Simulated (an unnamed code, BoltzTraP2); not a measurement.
# Band extrema and thermoelectric coefficients of NaCoO2

Wanted: the gap, valleys, effective masses and constant-relaxation-time transport of NaCoO2.

Calculated with the unnamed code; DFT PBEsol, scalar-relativistic, plane waves, PAW.

Report form: the programs' logs are mostly left out.

### Step 1. Starting point

It takes space group P-3m1 (No. 164, trigonal). The conventional cell has a = 3.010 Å, b = 3.010 Å, c = 5.508 Å, α = 90.00°, β = 90.00°, γ = 120.00°. Na has 6 O at 2.41 Å nearest. Nearest to Co lie 6 O at 2.05 Å. Nearest to O lie 3 Co at 2.05 Å and 3 Na at 2.41 Å. Farther neighbours and most contacts between anions are not listed.

### Step 2. A first look on a coarse mesh

A cheap first run: it tells metal from semiconductor and sets the mesh and the occupations of what follows.

Input file input.yaml:

```yaml
crystal:
  lattice:
    - [3.009727, 0.0, 0.0]
    - [-1.504864, 2.6065, 0.0]
    - [0.0, 0.0, 5.508271]
  atoms:
    - { symbol: Na, position: [0.0, 0.0, 0.5] }
    - { symbol: Co, position: [0.0, 0.0, 0.0] }
    - { symbol: O, position: [0.333333, 0.666667, 0.197512] }
    - { symbol: O, position: [0.666667, 0.333333, 0.802488] }
kpoints:
  mp_grid: { grid: [9, 9, 4] }
hamiltonian:
  xc: pbesol
scf:
  occupations: { method: gaussian, width: 0.1 }
output:
  forces: true
  stress: true
  eigenvalues: true
```

Started as:

```bash
$ dft run input.yaml --threads 2 --pin off --max-ram 5120MiB --backend cpu --events-out ev --progress --plain --runs-dir out
```

Wall time 2.1 s (2 threads of Intel Xeon Platinum 8488C (Sapphire Rapids), shared host); peak memory 0.4 GiB; 2.6 s of CPU time.

This run has no spin polarisation, although Co can carry a moment.

Numbers from this step:

| Property | Result |
| --- | --- |
| free energy | -7690.1438 eV |
| pressure | -20.85 GPa |
| energy per atom | -1922.5360 eV |
| volume per atom | 10.80 Å³ |
| VBM k | 0.1111, 0.1111, -0.5 |
| CBM k | 0, 0.2222, 0.25 |
| gap on the ground-state mesh | 0.7307 eV |
| direct gap on the ground-state mesh | 0.7514 eV |

Force by atom:

| atom | x (eV/Å) | y (eV/Å) | z (eV/Å) | size |
| --- | --- | --- | --- | --- |
| Na1 | 0.00 | 0.00 | 0.00 | 0.00 |
| Co2 | 0.00 | 0.00 | 0.00 | 0.00 |
| O3 | 0.00 | 0.00 | -1.84 | 1.84 |
| O4 | 0.00 | 0.00 | 1.84 | 1.84 |

The cell starts stretched (-20.8 GPa), and the mesh shows a gap of 0.73 eV.

### Step 3. Rough relaxation

The start is far from rest, so a rough relaxation on the coarse mesh comes first.

Edit input.yaml of step 2 so:

```diff
@@ -20 +20,6 @@
   eigenvalues: true
+relax:
+  adjacent_minimum: "off"
+  f_tol: 0.05
+  max_steps: 80
+  cell: { stress_tol: 0.5 }
```

Elapsed: 8.8 s, on 2 threads; peak memory 0.42 GiB; 16 s of CPU time.

The steps of the relaxation:

| step | energy less that of the first step (eV) | largest force component (eV/Å) | pressure (GPa) | volume (Å³) |
| --- | --- | --- | --- | --- |
| 1 | 0.0000 | 1.8433 | -20.85 | 43.21 |
| 2 | -0.4255 | 0.9982 | -11.95 | 40.40 |
| 3 | -0.5517 | 0.4622 | 5.19 | 37.13 |
| 4 | -0.5678 | 0.0392 | -0.07 | 37.84 |
| 5 | -0.5684 | 0.0047 | 0.09 | 37.85 |
| 6* | -0.5562 | 0.0035 | -0.45 | 37.85 |
| 7 | -0.5570 | 0.0060 | 0.04 | 37.73 |
| 8* | -0.5563 | 0.0057 | 0.02 | 37.73 |

Relaxation steps marked * repeat the geometry before them on a plane-wave basis chosen anew for their cell, so energy and pressure can jump there.

The run keeps the 12 symmetry operations that it works with, so distortions that break them were not tested.

| conventional cell, symmetrised | before | after | change |
| --- | --- | --- | --- |
| a (Å) | 3.010 | 2.860 | -5.0 % |
| b (Å) | 3.010 | 2.860 | -5.0 % |
| c (Å) | 5.508 | 5.327 | -3.3 % |
| volume (Å³/atom) | 10.80 | 9.43 | -12.7 % |

The atoms that moved most (Å, as changes of fractional coordinates times the final cell):

| atom | dx | dy | dz | length |
| --- | --- | --- | --- | --- |
| O3 | 0.000 | 0.000 | -0.066 | 0.066 |
| O4 | 0.000 | 0.000 | 0.066 | 0.066 |

The relaxed structure:

```xyz
4
Lattice="2.8600 0.0000 0.0000 -1.4300 2.4768 0.0000 0.0000 0.0000 5.3269" Properties=species:S:1:pos:R:3 pbc="T T T"
Na    0.0000    0.0000    2.6635
Co    0.0000    0.0000    0.0000
O     0.0000    1.6512    0.9862
O     1.4300    0.8256    4.3407
```

Numbers from this step:

* free energy: -7690.7001 eV
* pressure: 0.01813 GPa
* energy per atom: -1922.6750 eV
* volume per atom: 9.434 Å³
* gap on the ground-state mesh: 1.004 eV
* direct gap on the ground-state mesh: 1.052 eV

The relaxation ends with a largest force component of 0.0057 eV/Å and a pressure of 0.02 GPa.

### Step 4. Relaxing the structure

Band edges move by tens of meV for each per cent of volume, so cell and ions are relaxed before anything is read from the bands.

Input file input.yaml:

```yaml
crystal:
  lattice:
    - [2.859991443, 2.743e-07, 0.0]
    - [-1.429995959, 2.4768251071, 0.0]
    - [0.0, 0.0, 5.3269096948]
  atoms:
    - { symbol: Na, position: [0.0, 0.0, 0.5] }
    - { symbol: Co, position: [0.0, 0.0, 0.0] }
    - { symbol: O, position: [0.3333333333, 0.6666666667, 0.1851366216] }
    - { symbol: O, position: [0.6666666667, 0.3333333333, 0.8148633784] }
kpoints:
  mp_grid: { grid: [12, 12, 6] }
hamiltonian:
  xc: pbesol
scf:
  occupations: { method: gaussian, width: 0.02 }
output:
  forces: true
  stress: true
  eigenvalues: true
  write_density: true
  write_potential: true
  elf: true
  volumetric_format: npy
relax:
  adjacent_minimum: "off"
  f_tol: 0.005
  max_steps: 80
  cell: { stress_tol: 0.05 }
```

It took 7 s on 2 threads; peak memory 0.46 GiB.

Little changed from the start: no atom moved by 0.005 Å and no cell edge by 0.1 %.

This step gave:

```
free energy                         : -7690.7003 eV
pressure                            : 0.007683 GPa
energy per atom                     : -1922.6751 eV
volume per atom                     : 9.435 Å³
VBM k                               : 0, 0.1667, -0.5
CBM k                               : 0, 0.25, 0.3333
gap on the ground-state mesh        : 0.9067 eV
direct gap on the ground-state mesh : 0.9336 eV
```

Electrostatic potential energy in the ac plane at fractional y = 0.000, with atoms of Na and Co within 0.2 Å of it. With pseudopotentials it is smooth inside the atoms' cores, unlike the true potential.

Ten even steps from '_' (-58 eV) to '@' (13 eV):
```
____..--**%%@@@@@@@@%%**--..__
....::++##@@@@@@@@@@@@##++::..
--==++##%%@@@@@@@@@@@@%%##++==
****##%%@@@@@@@@@@@@@@@@%%##**
%%@@@@@@@@@@@@@@@@@@@@@@@@@@@@
@@@@@@@@@@@@@@@@@@@@@@@@@@@@@@
@@@@@@@@@@@@@@@@@@@@@@@@@@@@@@
@@@@@@@@@@@@@@@@@@@@@@@@@@@@@@
@@@@@@@@@@@@@@@@@@@@@@@@@@@@@@
####%%@@@@@@@@@@@@@@@@@@@@%%##
====**%%@@@@@@@@@@@@@@@@%%**==
____--##%%@@@@@@@@@@@@%%##--__
____..++%%@@@@@@@@@@@@%%++..__
____..++%%@@@@@@@@@@@@%%++..__
____--##%%@@@@@@@@@@@@%%##--__
====**%%@@@@@@@@@@@@@@@@%%**==
####%%@@@@@@@@@@@@@@@@@@@@%%##
@@@@@@@@@@@@@@@@@@@@@@@@@@@@@@
@@@@@@@@@@@@@@@@@@@@@@@@@@@@@@
@@@@@@@@@@@@@@@@@@@@@@@@@@@@@@
@@@@@@@@@@@@@@@@@@@@@@@@@@@@@@
%%@@@@@@@@@@@@@@@@@@@@@@@@@@@@
****##%%@@@@@@@@@@@@@@@@%%##**
--==++##%%@@@@@@@@@@@@%%##++==
....::++##@@@@@@@@@@@@##++::..
____..--**%%@@@@@@@@%%**--..__
____..--**%%@@@@@@@@%%**--..__
```
Columns run along a (2.9 Å; values clipped at the 3rd and 97th percentile), rows up along c (5.3 Å). Atoms in or near the plane, at fractional coordinates: Na at (0.00, 0.50), Co at (0.00, 0.00).

ELF in the ac plane at fractional y = 0.000, with atoms of Na and Co within 0.2 Å of it. It is the smooth field of the valence electrons, not physical close to the nuclei.

Ten even steps from '0' (0.01) to '9' (0.98):
```
997411111111479
874211222211247
542112344321124
321113566531112
211124666642111
111124666642111
000124566542100
000013455431000
000001344310000
442000122100024
665300000000356
445520000002554
135640000004653
135640000004653
445520000002554
665300000000356
442000122100024
000001344310000
000013455431000
000124566542100
111124666642111
211124666642111
321113566531112
542112344321124
874211222211247
997411111111479
998421000012489
```
Columns run along a (2.9 Å), rows up along c (5.3 Å). Atoms in or near the plane, at fractional coordinates: Na at (0.00, 0.50), Co at (0.00, 0.00).

Valence density in the ac plane at fractional y = 0.000, with atoms of Na and Co within 0.2 Å of it. It is the smooth field of the valence electrons, not physical close to the nuclei.

Values in e/Å³, 24 rows by 15 columns, each cell a mean:
```
36 26 10  3  1  0  0  0  0  0  0  1  3 10 26
12  9  4  2  1  0  0  0  0  0  0  1  2  4  9
 3  3  1  1  0  0  0  1  1  0  0  0  1  1  3
 1  1  1  0  0  0  1  1  1  1  0  0  0  1  1
 0  0  0  0  0  0  0  1  1  0  0  0  0  0  0
 0  0  0  0  0  0  0  0  0  0  0  0  0  0  0
 0  0  0  0  0  0  0  0  0  0  0  0  0  0  0
 0  0  0  0  0  0  0  0  0  0  0  0  0  0  0
 1  1  1  0  0  0  0  0  0  0  0  0  0  1  1
 7  5  3  1  0  0  0  0  0  0  0  0  1  3  5
16 13  7  2  0  0  0  0  0  0  0  0  2  7 13
20 17  9  3  0  0  0  0  0  0  0  0  3  9 17
16 13  7  2  0  0  0  0  0  0  0  0  2  7 13
 8  6  3  1  0  0  0  0  0  0  0  0  1  3  6
 2  1  1  0  0  0  0  0  0  0  0  0  0  1  1
 0  0  0  0  0  0  0  0  0  0  0  0  0  0  0
 0  0  0  0  0  0  0  0  0  0  0  0  0  0  0
 0  0  0  0  0  0  0  0  0  0  0  0  0  0  0
 0  0  0  0  0  0  0  1  1  0  0  0  0  0  0
 1  1  0  0  0  0  1  1  1  1  0  0  0  0  1
 3  2  1  1  0  0  0  1  1  0  0  0  1  1  2
11  8  4  2  1  0  0  0  0  0  0  1  2  4  8
34 24 10  3  1  0  0  0  0  0  0  1  3 10 24
55 38 15  4  1  0  0  0  0  0  0  1  4 15 38
```
Columns run along a (2.9 Å), rows up along c (5.3 Å). Atoms in or near the plane, at fractional coordinates: Na at (0.00, 0.50), Co at (0.00, 0.00).

### Step 5. Tight relaxation

The runs that follow take small differences, which need a base closer to rest than an ordinary relaxation gives.

Input file input.yaml:

```yaml
crystal:
  lattice:
    - [2.8603065782, 2.743e-07, 0.0]
    - [-1.4301535267, 2.4770980222, 0.0]
    - [0.0, 0.0, 5.3264081737]
  atoms:
    - { symbol: Na, position: [0.0, 0.0, 0.5] }
    - { symbol: Co, position: [0.0, 0.0, 0.0] }
    - { symbol: O, position: [0.3333333333, 0.6666666667, 0.1850954551] }
    - { symbol: O, position: [0.6666666667, 0.3333333333, 0.8149045449] }
kpoints:
  mp_grid: { grid: [12, 12, 6] }
hamiltonian:
  xc: pbesol
scf:
  occupations: { method: fixed }
output:
  forces: true
  stress: true
  eigenvalues: true
relax:
  adjacent_minimum: "off"
  f_tol: 0.001
  max_steps: 60
  cell: { stress_tol: 0.01 }
```

Wall time 11 s (2 threads); peak memory 0.42 GiB.

Little changed from the start: no atom moved by 0.005 Å and no cell edge by 0.1 %.

Numbers from this step:

```yaml
pressure: -8.90e-4 GPa
volume_per_atom: 9.436 Å³
gap_on_the_ground_state_mesh: 0.9065 eV
direct_gap_on_the_ground_state_mesh: 0.9335 eV
```

### Step 6. Bands over the whole zone

A mesh of 18×18×10 points at fixed density shows where the extrema lie and feeds the interpolation.

Input file input.yaml:

```yaml
crystal:
  lattice:
    - [2.8603227431, 2.743e-07, 0.0]
    - [-1.4301616091, 2.4771120214, 0.0]
    - [0.0, 0.0, 5.3270592063]
  atoms:
    - { symbol: Na, position: [0.0, 0.0, 0.5] }
    - { symbol: Co, position: [0.0, 0.0, 0.0] }
    - { symbol: O, position: [0.3333333333, 0.6666666667, 0.1850604955] }
    - { symbol: O, position: [0.6666666667, 0.3333333333, 0.8149395045] }
kpoints:
  mp_grid: { grid: [12, 12, 6] }
  band_path:
    path:
      - [[0.0, 0.0, 0.0], [0.5, 0.0, 0.0], [0.33333333, 0.33333333, 0.0], [0.0, 0.0, 0.0], [0.0, 0.0, 0.5], [0.5, 0.0, 0.5], [0.33333333, 0.33333333, 0.5], [0.0, 0.0, 0.5]]
      - [[0.5, 0.0, 0.5], [0.5, 0.0, 0.0]]
      - [[0.33333333, 0.33333333, 0.5], [0.33333333, 0.33333333, 0.0]]
    npoints: 8
hamiltonian:
  xc: pbesol
scf:
  occupations: { method: gaussian, width: 0.01 }
  n_extra_bands: 10
output:
  eigenvalues: true
  boltztrap: { nscf_kmesh: [18, 18, 10] }
checkpoint:
  read: start.run
  write: ck
  compress: false
  write_wavefunctions: false
  write_every: 100000
```

It took 5.7 s on 2 threads; peak memory 0.47 GiB.

This step gave:

```
free energy : -7690.7004 eV
```

Electronic bands along the path, in eV, zero at the Fermi level of the run; v1 is the highest filled band, c1 the lowest empty one:

| point | v4 | v3 | v2 | v1 | c1 | c2 | c3 |
| --- | --- | --- | --- | --- | --- | --- | --- |
| Γ | -2.68 | -1.62 | -1.62 | -0.82 | 1.62 | 1.62 | 2.89 |
| halfway | -3.00 | -1.38 | -0.88 | -0.63 | 0.76 | 1.42 | 4.74 |
| M | -4.11 | -1.61 | -1.02 | -0.72 | 1.15 | 1.54 | 7.03 |
| halfway | -4.20 | -1.40 | -0.90 | -0.66 | 1.08 | 1.12 | 7.55 |
| K | -4.47 | -1.40 | -0.66 | -0.66 | 0.91 | 0.91 | 8.34 |
| halfway | -3.09 | -1.24 | -0.74 | -0.69 | 0.97 | 0.99 | 5.25 |
| Γ | -2.68 | -1.62 | -1.62 | -0.82 | 1.62 | 1.62 | 2.89 |
| halfway | -2.70 | -1.62 | -1.62 | -0.67 | 1.64 | 1.64 | 3.53 |
| A | -2.72 | -1.62 | -1.62 | -0.57 | 1.66 | 1.66 | 4.44 |
| halfway | -3.25 | -1.42 | -0.89 | -0.51 | 0.55 | 1.43 | 5.41 |
| L | -3.94 | -1.62 | -1.02 | -0.74 | 1.18 | 1.53 | 6.97 |
| halfway | -4.09 | -1.40 | -0.90 | -0.71 | 1.17 | 1.18 | 7.28 |
| H | -4.69 | -1.38 | -0.69 | -0.69 | 1.05 | 1.05 | 8.03 |
| halfway | -3.22 | -1.21 | -0.86 | -0.60 | 0.70 | 1.12 | 5.65 |
| A | -2.72 | -1.62 | -1.62 | -0.57 | 1.66 | 1.66 | 4.44 |
| jump to L | -3.94 | -1.62 | -1.02 | -0.74 | 1.18 | 1.53 | 6.97 |
| halfway | -4.06 | -1.61 | -1.02 | -0.73 | 1.17 | 1.53 | 6.91 |
| M | -4.11 | -1.61 | -1.02 | -0.72 | 1.15 | 1.54 | 7.03 |
| jump to H | -4.69 | -1.38 | -0.69 | -0.69 | 1.05 | 1.05 | 8.03 |
| halfway | -4.57 | -1.39 | -0.68 | -0.68 | 0.98 | 0.98 | 8.19 |
| K | -4.47 | -1.40 | -0.66 | -0.66 | 0.91 | 0.91 | 8.34 |

On this path the gap is indirect, 1.00 eV, with the valence top between A and L and the conduction bottom between A and L. The least direct gap is 1.05 eV.

### Step 7. Locating the extrema

An extremum need not lie on a mesh point. Small steps around each candidate give slope and curvature, and a Newton step moves towards the true extremum.

input.yaml, the sections that differ from step 6:

```yaml
kpoints:
  mp_grid: { grid: [12, 12, 6] }
output:
  eigenvalues: true
  eigenstates:
    kpoints:
      - [0.0, 0.277777778, 0.3]
      - [0.026847109, 0.264354221, 0.3]
      - [3.0e-09, 0.301028055, 0.3]
      - [0.0, 0.277777778, 0.35]
      - [0.018983774, 0.284726318, 0.3]
      - [0.018983771, 0.251845462, 0.3]
      - [0.018983773, 0.26828589, 0.335355339]
      - [0.018983773, 0.26828589, 0.264644661]
      [... 49 more points cut here ...]
# crystal, hamiltonian, scf, checkpoint: as in step 6
```

Elapsed: 2.2 s, on 2 threads; peak memory 0.4 GiB; 4.2 s of CPU time.

### Step 8. Locating the extrema

input.yaml, the sections that differ from step 7:

```yaml
output:
  eigenvalues: true
  eigenstates:
    kpoints:
      - [0.0, 0.264878599, 0.332951234]
      - [0.008949036, 0.26040408, 0.332951234]
      - [1.0e-09, 0.272628691, 0.332951234]
      - [0.0, 0.264878599, 0.349617901]
      - [0.006327925, 0.267194779, 0.332951234]
      - [0.006327924, 0.256234493, 0.332951234]
      - [0.006327924, 0.261714636, 0.344736347]
      - [0.006327924, 0.261714636, 0.321166121]
      [... 49 more points cut here ...]
# crystal, kpoints, hamiltonian, scf, checkpoint: as in step 7
```

Wall time 2.5 s (2 threads); peak memory 0.43 GiB.

### Step 9. Curvature at the band edges

The curvature is taken from levels at small steps around each extremum, in 13 directions and at two step lengths.

input.yaml, the sections that differ from step 8:

```yaml
output:
  eigenvalues: true
  eigenstates:
    kpoints:
      - [0.0, 0.265082821, 0.333041508]
      - [0.003641876, 0.263261883, 0.333041508]
      - [0.0, 0.268236778, 0.333041508]
      - [0.0, 0.265082821, 0.33982413]
      - [0.002575195, 0.266025408, 0.333041508]
      - [0.002575195, 0.261565039, 0.333041508]
      - [0.002575195, 0.263795224, 0.337837546]
      - [0.002575195, 0.263795224, 0.328245469]
      [... 151 more points cut here ...]
# crystal, kpoints, hamiltonian, scf, checkpoint: as in step 8
```

The job ended after 3.5 s (2 threads; peak memory 0.43 GiB).

This step gave:

```
gap                             : 0.89 eV
least direct gap at the extrema : 0.938 eV
```

Principal masses from central differences at 0.008 and 0.03 1/Å; none where several bands meet, where no mass tensor could be fitted or where the gap at the point is too small for a parabola; further search points (duplicates, points on the flank of a listed extremum, points without a mass tensor) are left out. Band extrema:

| band | point | k1 | k2 | k3 | valleys in the zone | degeneracy | E - E_VBM (eV) | direct gap there (eV) | m1 (m_e) | m2 (m_e) | m3 (m_e) | DOS mass of one valley (m_e) | conductivity mass (m_e) | non-parabolicity (1/eV) |
| --- | --- | --- | --- | --- | --- | --- | --- | --- | --- | --- | --- | --- | --- | --- |
| conduction | (0,0.27,0.33) | 0 | 0.2651 | 0.333 | 6 | 1 | 0.89 | 0.938 | 0.626 | 1.3 | 1.37 | 1.04 | 0.97 | - |
| valence | (0,0.19,0.44) | 0 | 0.1859 | 0.4376 | 6 | 1 | 0 | 1.146 | 1.75 | 4.48 | 12.3 | 4.59 | 3.43 | - |

Cartesian directions of the cell. Directional masses, by row:

| band | point | branch from the edge | offset from the edge (eV) | m along 100 (m_e) | m along 010 (m_e) | m along 001 (m_e) | m along 110 (m_e) | m along 101 (m_e) | m along 011 (m_e) | m along 111 (m_e) |
| --- | --- | --- | --- | --- | --- | --- | --- | --- | --- | --- |
| conduction | (0,0.27,0.33) | 1 | 0 | 1.37 | 0.633 | 1.28 | 0.866 | 1.32 | 0.771 | 0.902 |
| valence | (0,0.19,0.44) | 1 | 0 | 12.1 | 2.51 | 2.55 | 4.18 | 4.19 | 1.75 | 2.45 |

The refined gap is 0.890 eV, 16 meV under the value on the ground-state mesh, which misses an extremum.

(Continued in part 2 of 2.)

[Launcher and loader lines and one remark on files are left out of these logs.]

[Logs are printed without paths, hosts, clocks, repeated set-up lines and the standing remarks that a program may print on its own settings, such as how far it seeks lower states.]

[Hosts, paths, dates, database ids (printed as entryN), source tags and the programs' standing remarks are cut or masked in the printed files.]
